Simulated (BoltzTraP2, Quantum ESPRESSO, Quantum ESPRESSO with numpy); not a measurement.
# BN: band edges, effective masses and transport, part 5 of 5

Wanted: the gap, valleys, effective masses and constant-relaxation-time transport of BN.

Quantum ESPRESSO 7.5; DFT LDA, scalar-relativistic, plane waves, PseudoDojo norm-conserving pseudopotentials.

So far. Step 4 (Ground state): At this level the gap is 3.35 eV on the k-mesh of the self-consistent run, which can miss the band edges. Step 6 (Bands along a path): The path shows an indirect gap of 3.25 eV (valence top between M2 and D, conduction bottom at Y2). The least direct gap is 4.45 eV.

### Step 9. Curvature at the band edges

Central differences along 13 directions give the curvature at each extremum. Two step lengths are used, which the caption names.

bands.in

```
&CONTROL
  verbosity = 'high'
  calculation = 'bands'
  prefix      = 'x'
  outdir      = './tmp'
  pseudo_dir  = './pseudo'
/
&SYSTEM
  nbnd = 12
  ibrav       = 0
  nat         = 2
  ntyp        = 2
  ecutwfc     = 84.0
  occupations = 'fixed'
/
&ELECTRONS
  diago_full_acc = .true.
  diago_thr_init = 1.0d-9
  conv_thr         = 1.0d-12
  mixing_beta      = 0.7
  electron_maxstep = 100
/
ATOMIC_SPECIES
 B      10.8100  B.upf
 N      14.0070  N.upf
CELL_PARAMETERS angstrom
     2.487321464   -0.002382553    0.002070078
    -1.238464110    2.157076971   -0.001900714
    -0.622002154   -1.079008877    3.247407109
ATOMIC_POSITIONS crystal
 B      0.002546216   0.002246162  -0.006595019
 N      0.336111181   0.668676235   0.993400019
K_POINTS crystal
 106
  -0.500000000 -0.500000000 -0.500000000 1
  -0.484165220 -0.507884307 -0.503959789 1
  -0.500015168 -0.486267621 -0.506869184 1
  -0.499986821 -0.500012100 -0.479326364 1
  -0.488813845 -0.495864789 -0.507657240 1
  -0.488792394 -0.515285305 -0.497942747 1
  -0.488793801 -0.505583603 -0.488181526 1
  -0.488812438 -0.505566491 -0.517418462 1
      [... 98 more points cut here ...]
```

Run with:

```
> OMP_NUM_THREADS=1 mpirun -n 4 pw.x -nk 4 -in bands.in > bands.out
```

The log of the run:

```text
[banner, memory and clock lines left out]
Program PWSCF v.7.5

     Atomic positions and unit cell read from directory:
     ./tmp/x.save/

     G-vector sticks info

     bravais-lattice index     =            0
     lattice parameter (alat)  =       4.7004  a.u.
     unit-cell volume          =     117.5176 (a.u.)^3
     number of atoms/cell      =            2
     number of atomic types    =            2
     number of electrons       =         8.00
     number of Kohn-Sham states=           12
     kinetic-energy cutoff     =      84.0000  Ry
     charge density cutoff     =     336.0000  Ry
     Exchange-correlation= SLA  PW   NOGX NOGC
                           (   1   4   0   0   0   0   0)

     celldm(1)=   4.700360  celldm(2)=   0.000000  celldm(3)=   0.000000
     celldm(4)=   0.000000  celldm(5)=   0.000000  celldm(6)=   0.000000

     crystal axes: (cart. coord. in units of alat)
               a(1) = (   0.999999  -0.000958   0.000832 )
               a(2) = (  -0.497910   0.867228  -0.000764 )
               a(3) = (  -0.250069  -0.433803   1.305583 )

     reciprocal axes: (cart. coord. in units 2 pi/alat)
               b(1) = (  1.000233  0.574611  0.382507 )
               b(2) = (  0.000786  1.153888  0.383551 )
               b(3) = ( -0.000637  0.000309  0.765922 )

     PseudoPot. # 1 for B  read from file:
     ./pseudo/B.upf
     Pseudo is Norm-conserving + core correction, Zval =  3.0
     Using radial grid of 1498 points,  4 beta functions with:
                l(1) =   0
                l(2) =   0
                l(3) =   1
                l(4) =   1

     PseudoPot. # 2 for N  read from file:
     ./pseudo/N.upf
     Pseudo is Norm-conserving + core correction, Zval =  5.0
     Using radial grid of 1058 points,  4 beta functions with:
                l(1) =   0
                l(2) =   0
                l(3) =   1
                l(4) =   1

     atomic species   valence    mass     pseudopotential
     B                 3.00    10.81000     B ( 1.00)
     N                 5.00    14.00700     N ( 1.00)

     No symmetry found

   Cartesian axes

     site n.     atom                  positions (alat units)
         1        B      tau(   1) = (   0.0030770   0.0048064  -0.0086099  )
         2        N      tau(   2) = (  -0.2452483   0.1486328   1.2967349  )

   Crystallographic axes

     site n.     atom                  positions (cryst. coord.)
         1        B      tau(   1) = (  0.0025462  0.0022462 -0.0065950  )
         2        N      tau(   2) = (  0.3361112  0.6686762  0.9934000  )

     number of k points=   106
                       cart. coord. in units 2pi/alat
        k(    1) = (  -0.5001909  -0.8644041  -0.7659900), wk =   0.0188679
        k(    2) = (  -0.4843561  -0.8644041  -0.7659900), wk =   0.0188679
        k(    3) = (  -0.5001909  -0.8485693  -0.7659900), wk =   0.0188679
        k(    4) = (  -0.5001909  -0.8644041  -0.7501552), wk =   0.0188679
        k(    5) = (  -0.4889940  -0.8532072  -0.7659900), wk =   0.0188679
        k(    6) = (  -0.4889940  -0.8756010  -0.7659900), wk =   0.0188679
        [...]

                       cryst. coord.
        k(    1) = (  -0.5000000  -0.5000000  -0.5000000), wk =   0.0188679
        k(    2) = (  -0.4841652  -0.5078843  -0.5039598), wk =   0.0188679
        k(    3) = (  -0.5000152  -0.4862676  -0.5068692), wk =   0.0188679
        k(    4) = (  -0.4999868  -0.5000121  -0.4793264), wk =   0.0188679
        k(    5) = (  -0.4888138  -0.4958648  -0.5076572), wk =   0.0188679
        k(    6) = (  -0.4887924  -0.5152853  -0.4979427), wk =   0.0188679
        [...]

     Dense  grid:    12245 G-vectors     FFT dimensions: (  27,  27,  40)

     Dynamical RAM for                 wfc:       0.28 MB

     Dynamical RAM for     wfc (w. buffer):       0.28 MB

     Dynamical RAM for           str. fact:       0.37 MB

     Dynamical RAM for           local pot:       0.00 MB

     Dynamical RAM for          nlocal pot:       0.37 MB

     Dynamical RAM for                qrad:       0.84 MB

     Dynamical RAM for          rho,v,vnew:       1.23 MB

     Dynamical RAM for           G-vectors:       0.79 MB

     Dynamical RAM for          h,s,v(r/c):       0.03 MB

     Dynamical RAM for          <psi|beta>:       0.00 MB

     Dynamical RAM for                 psi:       0.56 MB

     Dynamical RAM for                hpsi:       0.56 MB

     Dynamical RAM for      wfcinit/wfcrot:       0.56 MB

     The potential is recalculated from file :
     ./tmp/x.save/charge-density

     Starting wfcs are    8 randomized atomic wfcs +    4 random wfcs

     Band Structure Calculation
     Davidson diagonalization with overlap

     Computing kpt #:     1  of    27 on this pool

     Computing kpt #:     2  of    27 on this pool

     Computing kpt #:     3  of    27 on this pool

     Computing kpt #:     4  of    27 on this pool

     Computing kpt #:     5  of    27 on this pool

     Computing kpt #:     6  of    27 on this pool

     Computing kpt #:     7  of    27 on this pool

     Computing kpt #:     8  of    27 on this pool

     Computing kpt #:     9  of    27 on this pool

     Computing kpt #:    10  of    27 on this pool

     Computing kpt #:    11  of    27 on this pool

     Computing kpt #:    12  of    27 on this pool

     Computing kpt #:    13  of    27 on this pool

     Computing kpt #:    14  of    27 on this pool

     Computing kpt #:    15  of    27 on this pool

     Computing kpt #:    16  of    27 on this pool

[...]
Computing kpt #:    20  of    27 on this pool

     Computing kpt #:    21  of    27 on this pool

     Computing kpt #:    22  of    27 on this pool

     Computing kpt #:    23  of    27 on this pool

     Computing kpt #:    24  of    27 on this pool

     Computing kpt #:    25  of    27 on this pool

     Computing kpt #:    26  of    27 on this pool

     Computing kpt #:    27  of    27 on this pool

     ethr =  1.00E-09,  avg # of iterations = 28.9

     End of band structure calculation

          k =-0.5002-0.8644-0.7660 (  1534 PWs)   bands (ev):

    -9.4521  -3.9548   0.5597   3.1577   8.3324  14.9792  19.6795  24.1569
    25.7014  26.5898  31.0735  31.6830

          k =-0.4844-0.8644-0.7660 (  1532 PWs)   bands (ev):

    -9.4599  -3.9411   0.5590   3.1419   8.3547  14.9860  19.6755  24.1437
    25.7018  26.5677  31.0694  31.6895

          k =-0.5002-0.8486-0.7660 (  1532 PWs)   bands (ev):

    -9.4531  -3.9485   0.5497   3.1551   8.3417  14.9957  19.6695  24.1452
    25.6970  26.5762  31.0758  31.6907

          k =-0.5002-0.8644-0.7502 (  1534 PWs)   bands (ev):

    -9.4529  -3.9563   0.5600   3.1631   8.3407  14.9797  19.6709  24.0868
    25.7475  26.5899  31.0659  31.5673

     [... levels at further points cut ...]
          k = 0.3846 0.6145 0.3647 (  1533 PWs)   bands (ev):

    -9.0915  -3.4845  -1.9612   5.0597  10.0997  17.0985  18.5571  19.1786
    21.9817  24.8612  28.3308  31.0191

     XML data file, pseudopotentials, collected wavefunctions
```

Elapsed: 4.5 s, on 4 MPI ranks of Arm Neoverse V2, shared host; peak memory 0.09 GiB; 18 s of CPU time.

Numbers from this step:

```
gap                             : 3.245 eV
least direct gap at the extrema : 5.038 eV
```

Principal masses from central differences at 0.008 and 0.03 1/Å; none where several bands meet, where no mass tensor could be fitted or where the gap at the point is too small for a parabola; 0.04 and 0.08 1/Å away from Γ, where the plane-wave count jumps with k. Band extrema:

| band | point | k1 | k2 | k3 | valleys in the zone | degeneracy | E - E_VBM (eV) | direct gap there (eV) | m1 (m_e) | m2 (m_e) | m3 (m_e) | DOS mass of one valley (m_e) | conductivity mass (m_e) | non-parabolicity (1/eV) |
| --- | --- | --- | --- | --- | --- | --- | --- | --- | --- | --- | --- | --- | --- | --- |
| conduction | Y_2 | -0.5 | -0.5 | 0.5 | 1 | 1 | 3.245 | 5.175 | 0.212 | 0.737 | 2.29 | 0.71 | 0.46 | - |
| valence | (-0.63,0.37,0.13) | 0.366 | 0.366 | 0.134 | 2 | 1 | 0 | 5.038 | 0.652 | 0.792 | 1.8 | 0.977 | 0.896 | - |

Cartesian directions of the cell. Directional masses, by row:

| band | point | branch from the edge | offset from the edge (eV) | m along 100 (m_e) | m along 010 (m_e) | m along 001 (m_e) | m along 110 (m_e) | m along 101 (m_e) | m along 011 (m_e) | m along 111 (m_e) |
| --- | --- | --- | --- | --- | --- | --- | --- | --- | --- | --- |
| conduction | Y_2 | 1 | 0 | 0.274 | 0.659 | 0.738 | 1.39 | 0.4 | 0.695 | 1.07 |
| valence | (-0.63,0.37,0.13) | 1 | 0 | 0.683 | 0.752 | 1.81 | 0.78 | 0.982 | 1.07 | 0.961 |

The refined gap is 3.245 eV, 102 meV under the value on the ground-state mesh, which misses an extremum.

### Step 10. Boltzmann transport at constant relaxation time

The bands are interpolated by star functions and summed on a fine mesh. With rigid bands and one relaxation time τ, the Seebeck coefficient is free of τ and the conductivities scale with it.

This step: DFT LDA, scalar-relativistic, plane waves, PseudoDojo norm-conserving pseudopotentials (Quantum ESPRESSO with numpy post-processing).

Numbers from this step:

- hole density-of-states mass at 300 K: 1.31 m_e, all valleys
- electron density-of-states mass at 300 K: 0.665 m_e, all valleys; rough where light
- gap used: 3.245 eV

Rigid bands, constant relaxation time; rows that the mesh does not resolve are left out. Transport, by row:

| T (K) | doping (cm^-3, + holes) | mu - E_VBM (eV) | S x (uV/K) | S y (uV/K) | S z (uV/K) | sigma/tau x (1/(Ω m s)) | sigma/tau y (1/(Ω m s)) | sigma/tau z (1/(Ω m s)) | kappa_e/tau x (W/(m K s)) | kappa_e/tau y (W/(m K s)) | kappa_e/tau z (W/(m K s)) | S² sigma/tau x (W/(m K² s)) | S² sigma/tau y (W/(m K² s)) | S² sigma/tau z (W/(m K² s)) | R_H, B along z (cm³/C) | Lorenz number (1e-8 V²/K²) | conductivity mass (m_e) | minority/majority carriers | mean S with tau ~ 1/DOS (uV/K) |
| --- | --- | --- | --- | --- | --- | --- | --- | --- | --- | --- | --- | --- | --- | --- | --- | --- | --- | --- | --- |
| 600 | -1.00e21 | 3.702 | -46.2 | -34.6 | -50.1 | 8.46e19 | 3.32e19 | 3.33e19 | 1.21e15 | 4.72e14 | 4.72e14 | 1.81e11 | 3.97e10 | 8.37e10 | -0.00636 | 2.38 | 0.559 | 9.90e-33 | -14.9 |
| 600 | 1.00e17 | 0.3677 | 836.7 | 838.6 | 837.4 | 4.49e15 | 3.67e15 | 1.49e15 | 5.22e10 | 4.36e10 | 1.74e10 | 3.14e9 | 2.58e9 | 1.05e9 | 60.4 | 1.95 | 0.876 | 2.70e-22 | 778.1 |
| 600 | 1.00e18 | 0.2485 | 638.3 | 640.3 | 639.1 | 4.49e16 | 3.67e16 | 1.49e16 | 5.22e11 | 4.36e11 | 1.74e11 | 1.83e10 | 1.50e10 | 6.09e9 | 6.04 | 1.95 | 0.876 | 2.70e-24 | 579.8 |
| 600 | 3.00e18 | 0.1914 | 543.8 | 545.7 | 544.5 | 1.35e17 | 1.10e17 | 4.47e16 | 1.57e12 | 1.31e12 | 5.22e11 | 3.98e10 | 3.28e10 | 1.33e10 | 2.01 | 1.96 | 0.876 | 3.00e-25 | 485.3 |
| 600 | 1.00e19 | 0.1283 | 440.6 | 442.5 | 441.4 | 4.48e17 | 3.66e17 | 1.49e17 | 5.23e12 | 4.37e12 | 1.74e12 | 8.70e10 | 7.18e10 | 2.90e10 | 0.603 | 1.96 | 0.877 | 2.70e-26 | 382.3 |
| 600 | 3.00e19 | 0.0689 | 347.5 | 349.4 | 348.2 | 1.34e18 | 1.10e18 | 4.45e17 | 1.57e13 | 1.32e13 | 5.24e12 | 1.62e11 | 1.34e11 | 5.40e10 | 0.201 | 1.97 | 0.88 | 2.80e-27 | 289.7 |
| 600 | 1.00e20 | -0.0021 | 248.9 | 250.9 | 249.7 | 4.42e18 | 3.62e18 | 1.47e18 | 5.31e13 | 4.44e13 | 1.77e13 | 2.74e11 | 2.28e11 | 9.17e10 | 0.06 | 2.02 | 0.888 | 2.10e-28 | 192.7 |
| 600 | 1.00e21 | -0.2124 | 99.8 | 102.9 | 99 | 4.02e19 | 3.36e19 | 1.35e19 | 5.57e14 | 4.75e14 | 1.83e14 | 4.00e11 | 3.55e11 | 1.32e11 | 0.00564 | 2.32 | 0.969 | 3.60e-31 | 50.2 |
| 900 | -1.00e21 | 3.688 | -71.3 | -59.9 | -74.6 | 8.34e19 | 3.26e19 | 3.26e19 | 1.75e15 | 6.98e14 | 6.71e14 | 4.24e11 | 1.17e11 | 1.82e11 | -0.00634 | 2.33 | 0.569 | 5.60e-22 | -26 |
| 900 | -1.00e20 | 3.298 | -203.7 | -193.8 | -208.2 | 9.28e18 | 3.85e18 | 3.65e18 | 1.69e14 | 6.81e13 | 6.62e13 | 3.85e11 | 1.44e11 | 1.58e11 | -0.0631 | 2.01 | 0.504 | 8.50e-19 | -159.6 |
| 900 | -3.00e19 | 3.182 | -299.8 | -290.4 | -303.9 | 2.81e18 | 1.17e18 | 1.11e18 | 4.97e13 | 2.01e13 | 1.95e13 | 2.53e11 | 9.90e10 | 1.02e11 | -0.21 | 1.95 | 0.498 | 1.30e-17 | -254.4 |
| 900 | -1.00e19 | 3.09 | -392.1 | -382.9 | -396.1 | 9.41e17 | 3.93e17 | 3.70e17 | 1.64e13 | 6.65e12 | 6.46e12 | 1.45e11 | 5.76e10 | 5.80e10 | -0.63 | 1.93 | 0.496 | 1.20e-16 | -346.3 |
| 900 | -3.00e18 | 2.995 | -495 | -485.8 | -499 | 2.82e17 | 1.18e17 | 1.11e17 | 4.92e12 | 1.99e12 | 1.93e12 | 6.92e10 | 2.79e10 | 2.77e10 | -2.1 | 1.92 | 0.496 | 1.40e-15 | -449 |
| 900 | -1.00e18 | 2.909 | -589.5 | -580.3 | -593.4 | 9.42e16 | 3.94e16 | 3.70e16 | 1.64e12 | 6.63e11 | 6.44e11 | 3.27e10 | 1.33e10 | 1.30e10 | -6.3 | 1.92 | 0.495 | 1.30e-14 | -543.4 |
| 900 | -1.00e17 | 2.73 | -787.8 | -778.6 | -791.7 | 9.42e15 | 3.94e15 | 3.70e15 | 1.64e11 | 6.63e10 | 6.44e10 | 5.85e9 | 2.39e9 | 2.32e9 | -63 | 1.92 | 0.495 | 1.30e-12 | -741.6 |
| 900 | 1.00e17 | 0.6064 | 900.6 | 904.3 | 899.8 | 4.24e15 | 3.51e15 | 1.41e15 | 7.86e10 | 6.75e10 | 2.54e10 | 3.44e9 | 2.87e9 | 1.14e9 | 58.5 | 2.08 | 0.922 | 1.30e-12 | 832.7 |
| 900 | 1.00e18 | 0.4277 | 702.3 | 706 | 701.4 | 4.24e16 | 3.51e16 | 1.41e16 | 7.86e11 | 6.75e11 | 2.54e11 | 2.09e10 | 1.75e10 | 6.95e9 | 5.85 | 2.08 | 0.922 | 1.30e-14 | 634.4 |
| 900 | 3.00e18 | 0.3423 | 607.7 | 611.4 | 606.8 | 1.27e17 | 1.05e17 | 4.24e16 | 2.36e12 | 2.03e12 | 7.61e11 | 4.70e10 | 3.94e10 | 1.56e10 | 1.95 | 2.08 | 0.922 | 1.40e-15 | 539.8 |
| 900 | 1.00e19 | 0.2483 | 504.3 | 508 | 503.4 | 4.24e17 | 3.51e17 | 1.41e17 | 7.87e12 | 6.76e12 | 2.54e12 | 1.08e11 | 9.05e10 | 3.58e10 | 0.584 | 2.08 | 0.923 | 1.30e-16 | 436.4 |
| 900 | 3.00e19 | 0.1612 | 410.5 | 414.3 | 409.6 | 1.27e18 | 1.05e18 | 4.22e17 | 2.36e13 | 2.03e13 | 7.62e12 | 2.14e11 | 1.80e11 | 7.09e10 | 0.195 | 2.09 | 0.925 | 1.40e-17 | 342.8 |
| 900 | 1.00e20 | 0.0614 | 310 | 313.8 | 308.9 | 4.20e18 | 3.48e18 | 1.40e18 | 7.91e13 | 6.80e13 | 2.55e13 | 4.03e11 | 3.43e11 | 1.33e11 | 0.0581 | 2.11 | 0.931 | 1.10e-18 | 242.7 |
| 900 | 3.00e20 | -0.0412 | 223.8 | 227.9 | 222.3 | 1.24e19 | 1.03e19 | 4.12e18 | 2.40e14 | 2.07e14 | 7.68e13 | 6.19e11 | 5.34e11 | 2.04e11 | 0.0191 | 2.17 | 0.948 | 1.00e-19 | 157.5 |
| 900 | 1.00e21 | -0.1872 | 145.2 | 149.8 | 141.7 | 3.90e19 | 3.30e19 | 1.30e19 | 8.04e14 | 6.98e14 | 2.55e14 | 8.23e11 | 7.41e11 | 2.61e11 | 0.00545 | 2.3 | 0.995 | 4.60e-21 | 79.7 |

Mean of the diagonal. The Seebeck coefficient by p-type doping:

| p-type doping (cm^-3) | 600 K (μV/K) | 900 K (μV/K) |
| --- | --- | --- |
| 1.0e17 | 838 | 902 |
| 1.0e18 | 639 | 703 |
| 3.0e18 | 545 | 609 |
| 1.0e19 | 442 | 505 |
| 3.0e19 | 348 | 412 |
| 1.0e20 | 250 | 311 |
| 3.0e20 | - | 225 |
| 1.0e21 | 100 | 146 |

The density of states has structure finer than the step of the table below, so its rows give means over 0.2 eV, whole bins alone (the curve runs from -1.5 to 4.74 eV). Peaks (eV: height): -1.22: 0.765, 4.50: 0.737, 4.66: 0.755.

Density of states against energy, zero at the valence-band maximum; means over each step:

| energy (eV) | density of states (states/eV/cell) |
| --- | --- |
| -1.4 | 0.537 |
| -1.2 | 0.708 |
| -1.0 | 0.576 |
| -0.8 | 0.482 |
| -0.6 | 0.445 |
| -0.4 | 0.265 |
| -0.2 | 0.119 |
| 0.0 | 0.0221 |
| 0.2 | 0 |
| 0.4 | 0 |
| 0.6 | 0 |
| 0.8 | 0 |
| 1.0 | 0 |
| 1.2 | 0 |
| 1.4 | 0 |
| 1.6 | 0 |
| 1.8 | 0 |
| 2.0 | 0 |
| 2.2 | 0 |
| 2.4 | 0 |
| 2.6 | 0 |
| 2.8 | 0 |
| 3.0 | 0 |
| 3.2 | 0.00250 |
| 3.4 | 0.0285 |
| 3.6 | 0.0529 |
| 3.8 | 0.0847 |
| 4.0 | 0.140 |
| 4.2 | 0.216 |
| 4.4 | 0.569 |
| 4.6 | 0.690 |

Settings: bands on 8×8×8 points, 1434 star functions (5 a point), sums on 60×60×40; no shift of the gap.

The thermal density-of-states mass of electrons, 0.67 mₑ, agrees with 0.71 mₑ from the curvature and the valley count.

### Step 11. What came out

```
gap                     : 3.245 eV, indirect
valence-band maximum    : k = (-0.63, 0.37, 0.13)
conduction-band minimum : Y2
electron masses (mₑ)    : 0.212, 0.737, 2.29
hole masses (mₑ)        : 0.652, 0.792, 1.8
hole valleys            : 2
```

BN has an indirect gap of 3.25 eV at this level, from k = (-0.63, 0.37, 0.13) to Y2, with conductivity masses of 0.46 mₑ (from the curvature) for electrons and 0.90 mₑ for holes. The conduction valley is strongly anisotropic: its heaviest mass is 11 times its lightest. Semilocal functionals usually give gaps that are too small, and light masses that are too light along with them. The relaxation ended in space group Fmm2.

[Launcher and loader lines and one remark on files are left out of these logs.]

[Logs are printed without paths, hosts, clocks, repeated set-up lines and the standing remarks that a program may print on its own settings, such as how far it seeks lower states.]

[Hosts, paths, dates, database ids (printed as entryN), source tags and the programs' standing remarks are cut or masked in the printed files.]
